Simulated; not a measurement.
# TaC (Fm-3m): cost and accuracy of phonon frequencies, part 3 of 3

Aim: how much do the phonons of TaC (Fm-3m) hang on the functional and the potentials, and what does each cost?

DFT PBEsol, scalar-relativistic, plane waves, PAW (the session's first sound run).

So far, highest optical mode at the zone centre (no LO-TO term) (cm⁻¹): step 4 (phonons at this level, spin none, level PBEsol, PAW) 565; step 6 (LDA, PAW, cell volume -1.7 %) 574; step 8 (PBE, PAW, cell volume +2.4 %) 542; step 10 (PBE+D3(BJ), PAW) 564.

The database entry behind the starting cell differs from later determinations by our own check (0.1 to 0.3 % short, probably kX units), so it need not match the best structure at ambient conditions.

## (11) Relaxation at the next level, spin spin-orbit, level PBE+SOC, PAW

PBE is the common GGA; it tends to give cells a little large. Spin-orbit coupling is switched on, since it can soften modes where heavy elements set the states near the gap or the Fermi level. The cell is relaxed at this level first, starting from the base cell; the level goes from PBEsol, PAW to PBE+SOC, PAW. More than one thing changes, so a shift can't be laid on one alone.

This step: DFT PBE, spin-orbit coupling, plane waves, PAW.

input.yaml

```yaml
crystal:
  lattice:
    - [0.0, 2.2197748542, 2.2197748542]
    - [2.2197748542, 0.0, 2.2197748542]
    - [2.2197748542, 2.2197748542, 0.0]
  atoms:
    - { symbol: Ta, position: [0.0, 0.0, 0.0] }
    - { symbol: C, position: [0.5, 0.5, 0.5] }
kpoints:
  mp_grid: { grid: [16, 16, 16] }
hamiltonian:
  xc: pbe
  pseudopotentials: { kind: paw_fr }
scf:
  occupations: { method: methfessel_paxton, width: 0.2 }
output:
  forces: true
  stress: true
  eigenvalues: true
magnetization:
  noncollinear: true
  spin_orbit: true
relax:
  adjacent_minimum: "off"
  f_tol: 0.001
  max_steps: 60
  cell: { stress_tol: 0.01 }
```

Started as:

```console
$ dft run input.yaml --threads 4 --pin off --max-ram 16384MiB --backend cpu --events-out ev --progress --plain --runs-dir out
```

Numbers of over 12 decimals in the logs are rounded to 6 here.

What it wrote:

```text
[...]
non-collinear run that drives no moment, with spin-orbit: no starting moment large enough to seed its density (crystal.atoms[].spin), no starting occupations that ask for one, no magnetisation constraint and no magnetic field, so the semilocal B_xc is pinned to zero
Crystal: 2 atoms, lattice volume = 21.875 Å³
[...]
k-point 144: bands = [... 13 lower, 14.5115, 15.0605, 15.0605, 21.3246, 21.3246, 21.3573, 21.3573, 23.7876, ... 5 higher]
--- Relaxed structure (5 steps of the walk, 5 accepted, 2 SCFs on fresh bases) ---
[...]
cell:  # Å, volume = 22.3817 Å³
    - [0, 2.236768, 2.236768]
    - [2.236768, 0, 2.236768]
    - [2.236768, 2.236768, 0]
  atoms:
    - { symbol: Ta, position: [0, 0, 0] }
    - { symbol: C, position: [0.5, 0.5, 0.5] }
[key lines of the parts left out:]
SCF converged after 6 iterations
Magnetization: |M| = 0.0000 μB,  M = (+0.0000, +0.0000, +0.0000) μB
Free energy (F): -10206.934285 eV
Fermi energy:    19.742922 eV
P = ⅓ Tr σ = 0.0008 GPa (0.008 kbar)
```

Wall time 26 s (4 threads of Arm Neoverse V1, shared host); peak memory 0.52 GiB; 99 s of CPU time.

The steps of the relaxation:

```tsv
step	energy less that of the first step (eV)	largest force component (eV/Å)	pressure (GPa)	volume (Å³)
1	0.0000	0.0000	7.79	21.88
2	-0.0070	0.0000	-3.94	22.66
3	-0.0110	0.0000	-0.15	22.39
4	-0.0110	0.0000	0.00	22.38
5*	-0.0121	0.0000	0.06	22.38
6	-0.0121	0.0000	0.00	22.38
7*	-0.0121	0.0000	0.00	22.38
```

Relaxation steps marked * repeat the geometry before them on a plane-wave basis chosen anew for their cell, so energy and pressure can jump there.

Forces are held to the 48 operations that the run works with; a distortion that breaks them can't arise in this run.

```tsv
conventional cell, symmetrised	before	after	change
a (Å)	4.440	4.474	+0.8 %
b (Å)	4.440	4.474	+0.8 %
c (Å)	4.440	4.474	+0.8 %
volume (Å³/atom)	10.94	11.19	+2.3 %
```

The relaxed structure:

```
Ta C
1.0
     0.00000    2.23677    2.23677
     2.23677    0.00000    2.23677
     2.23677    2.23677    0.00000
Ta C
1 1
Direct
  0.00000 0.00000 0.00000
  0.50000 0.50000 0.50000
```

The volume is 11.19 Å³/atom, +2.3 % against the base level.

## (12) Phonons at this level, spin spin-orbit, level PBE+SOC, PAW

Phonons at this level's own cell.

input.yaml, the sections that differ from step 11:

```yaml
crystal:
  lattice:
    - [0.0, 2.2367680674, 2.2367680674]
    - [2.2367680674, 0.0, 2.2367680674]
    - [2.2367680674, 2.2367680674, 0.0]
  atoms:
    - { symbol: Ta, position: [0.0, 0.0, 0.0] }
    - { symbol: C, position: [0.5, 0.5, 0.5] }
output:
  eigenvalues: true
phonons:
  method: dfpt
# kpoints, hamiltonian, scf, magnetization: as in step 11
# relax: removed
```

What it wrote:

```text
[...]
Crystal: 2 atoms, lattice volume = 22.382 Å³
Basis set: ecut = 420 eV, 411 PW (Γ), exchange–correlation on 48×48×48 points (8 copies of the dense FFT grid, shifted against one another)
Bands: 26, of which v1, the nominal top of the filled ones, is band 17 counted from 1 (16 counted from 0)
Symmetry: 48 space group operations + 48 with time reversal
[...]
k-point 2: bands = [... 13 lower, 17.2443, 17.3818, 17.3818, 19.0806, 19.0806, 19.1432, 19.1432, 20.0811, ... 15 higher]
  k-point 348: bands = [... 13 lower, 14.5115, 15.0605, 15.0605, 21.3246, 21.3246, 21.3573, 21.3573, 23.7876, ... 15 higher]
[...]
ASR residual: 1.879e-5 → 0.000e0 eV/Å²; symmetrization residual: 2.503e-6 eV/Å²
  ASR residual per site (eV/Å²): 1.88e-5 7.28e-6
  Γ frequencies (cm⁻¹): 0.00 0.00 0.00 540.55 540.55 540.55
[...]
[key lines of the parts left out:]
SCF converged after 9 iterations
Magnetization: |M| = 0.0000 μB,  M = (+0.0000, +0.0000, +0.0000) μB
Free energy (F): -10206.934285 eV
Fermi energy:    19.742922 eV
```

It took 43 s on 4 threads; peak memory 1.5 GiB.

Patterns of degenerate modes are one choice out of their space. The modes at Γ (shares of kinetic energy by element, %):

```tsv
mode	frequency (cm⁻¹)	symmetry	Ta %	C %
1	0.0	acoustic	94	6
2	0.0	acoustic	94	6
3	0.0	acoustic	94	6
4	540.5	T1u	6	94
5	540.5	T1u	6	94
6	540.5	T1u	6	94
```

The highest optical mode at the zone centre (no LO-TO term) is 540.5 cm⁻¹, -24.2 cm⁻¹ against the base run, at a volume +2.3 % from the base.

## (13) Side by side

Times are for 4 threads of Arm Neoverse V1, shared host. The series side by side:

```tsv
no.	level	highest optical mode at the zone centre (no LO-TO term) (cm⁻¹)	volume per atom (Å³)	time	memory (GiB)
1	PBEsol, PAW	564.8	10.94	8.4 s	0.59
2	LDA, PAW	573.9	10.75	8.2 s	0.58
3	PBE, PAW	541.5	11.20	8.3 s	0.60
4	PBE+D3(BJ), PAW	564.2	10.97	8.2 s	0.59
5	PBE+SOC, PAW	540.5	11.19	43 s	1.5
```

## (14) The ladder

All rungs together, with their cost.

Cost is the CPU time of the rung's last relaxation and its phonon run. Ladder, by row:

```tsv
level	volume (Å³/atom)	gap on mesh (eV)	highest optical mode at Γ (cm⁻¹)	lowest solved mode, acoustic zeros apart (cm⁻¹)	highest frequency (cm⁻¹)	zero-point energy (eV/cell)	mean ε∞	core-minutes
PBEsol, PAW	10.94	0	564.8	564.8	–	–	–	0.7
LDA, PAW	10.75	0	573.9	573.9	–	–	–	0.8
PBE, PAW	11.2	0	541.5	541.5	–	–	–	0.8
PBE+D3(BJ), PAW	10.97	0	564.2	564.2	–	–	–	0.7
PBE+SOC, PAW	11.19	0	540.5	540.5	–	–	–	4.3
```

## (15) Outcome

```json
{"highest optical mode at the zone centre (no LO-TO term), PBEsol, PAW": "565 cm⁻¹", "highest optical mode at the zone centre (no LO-TO term), LDA, PAW": "574 cm⁻¹", "highest optical mode at the zone centre (no LO-TO term), PBE, PAW": "542 cm⁻¹", "highest optical mode at the zone centre (no LO-TO term), PBE+D3(BJ), PAW": "564 cm⁻¹", "highest optical mode at the zone centre (no LO-TO term), PBE+SOC, PAW": "541 cm⁻¹"}
```

**Reading.** By the CPU time of the phonon run, the cheapest rung within 2 % of the dearest one (PBE+SOC, PAW, 541 cm⁻¹) in this frequency is PBE, PAW (542 cm⁻¹). Cost alone does not say which rung is right; that takes a measurement or a higher method. Across the rungs the highest optical mode at the zone centre (no LO-TO term) spans 541 cm⁻¹ (PBE+SOC, PAW) to 574 cm⁻¹ (LDA, PAW), a spread of 5.9 % of the base value, while the cell spans 10.75 (LDA, PAW) to 11.20 Å³/atom (PBE, PAW). The phonon runs cost from 30 s (LDA, PAW) to 2.7 min (PBE+SOC, PAW) of CPU time. With no gap, or one that is small against the smearing, the frequencies hang on the k mesh and the smearing, most of all near Kohn anomalies. The phonon runs are without spin polarisation, although the cell has an odd electron count. In the phonons the program treats the change of the C6 weights of the dispersion term with coordination only in part. These are harmonic frequencies at zero temperature: anharmonic shifts, linewidths and thermal expansion are left out.

[Logs are printed without paths, hosts, clocks, repeated set-up lines and the standing remarks that a program may print on its own settings, such as how far it seeks lower states.]

[Hosts, paths, dates, database ids (printed as entryN), source tags and the programs' standing remarks are cut or masked in the printed files.]
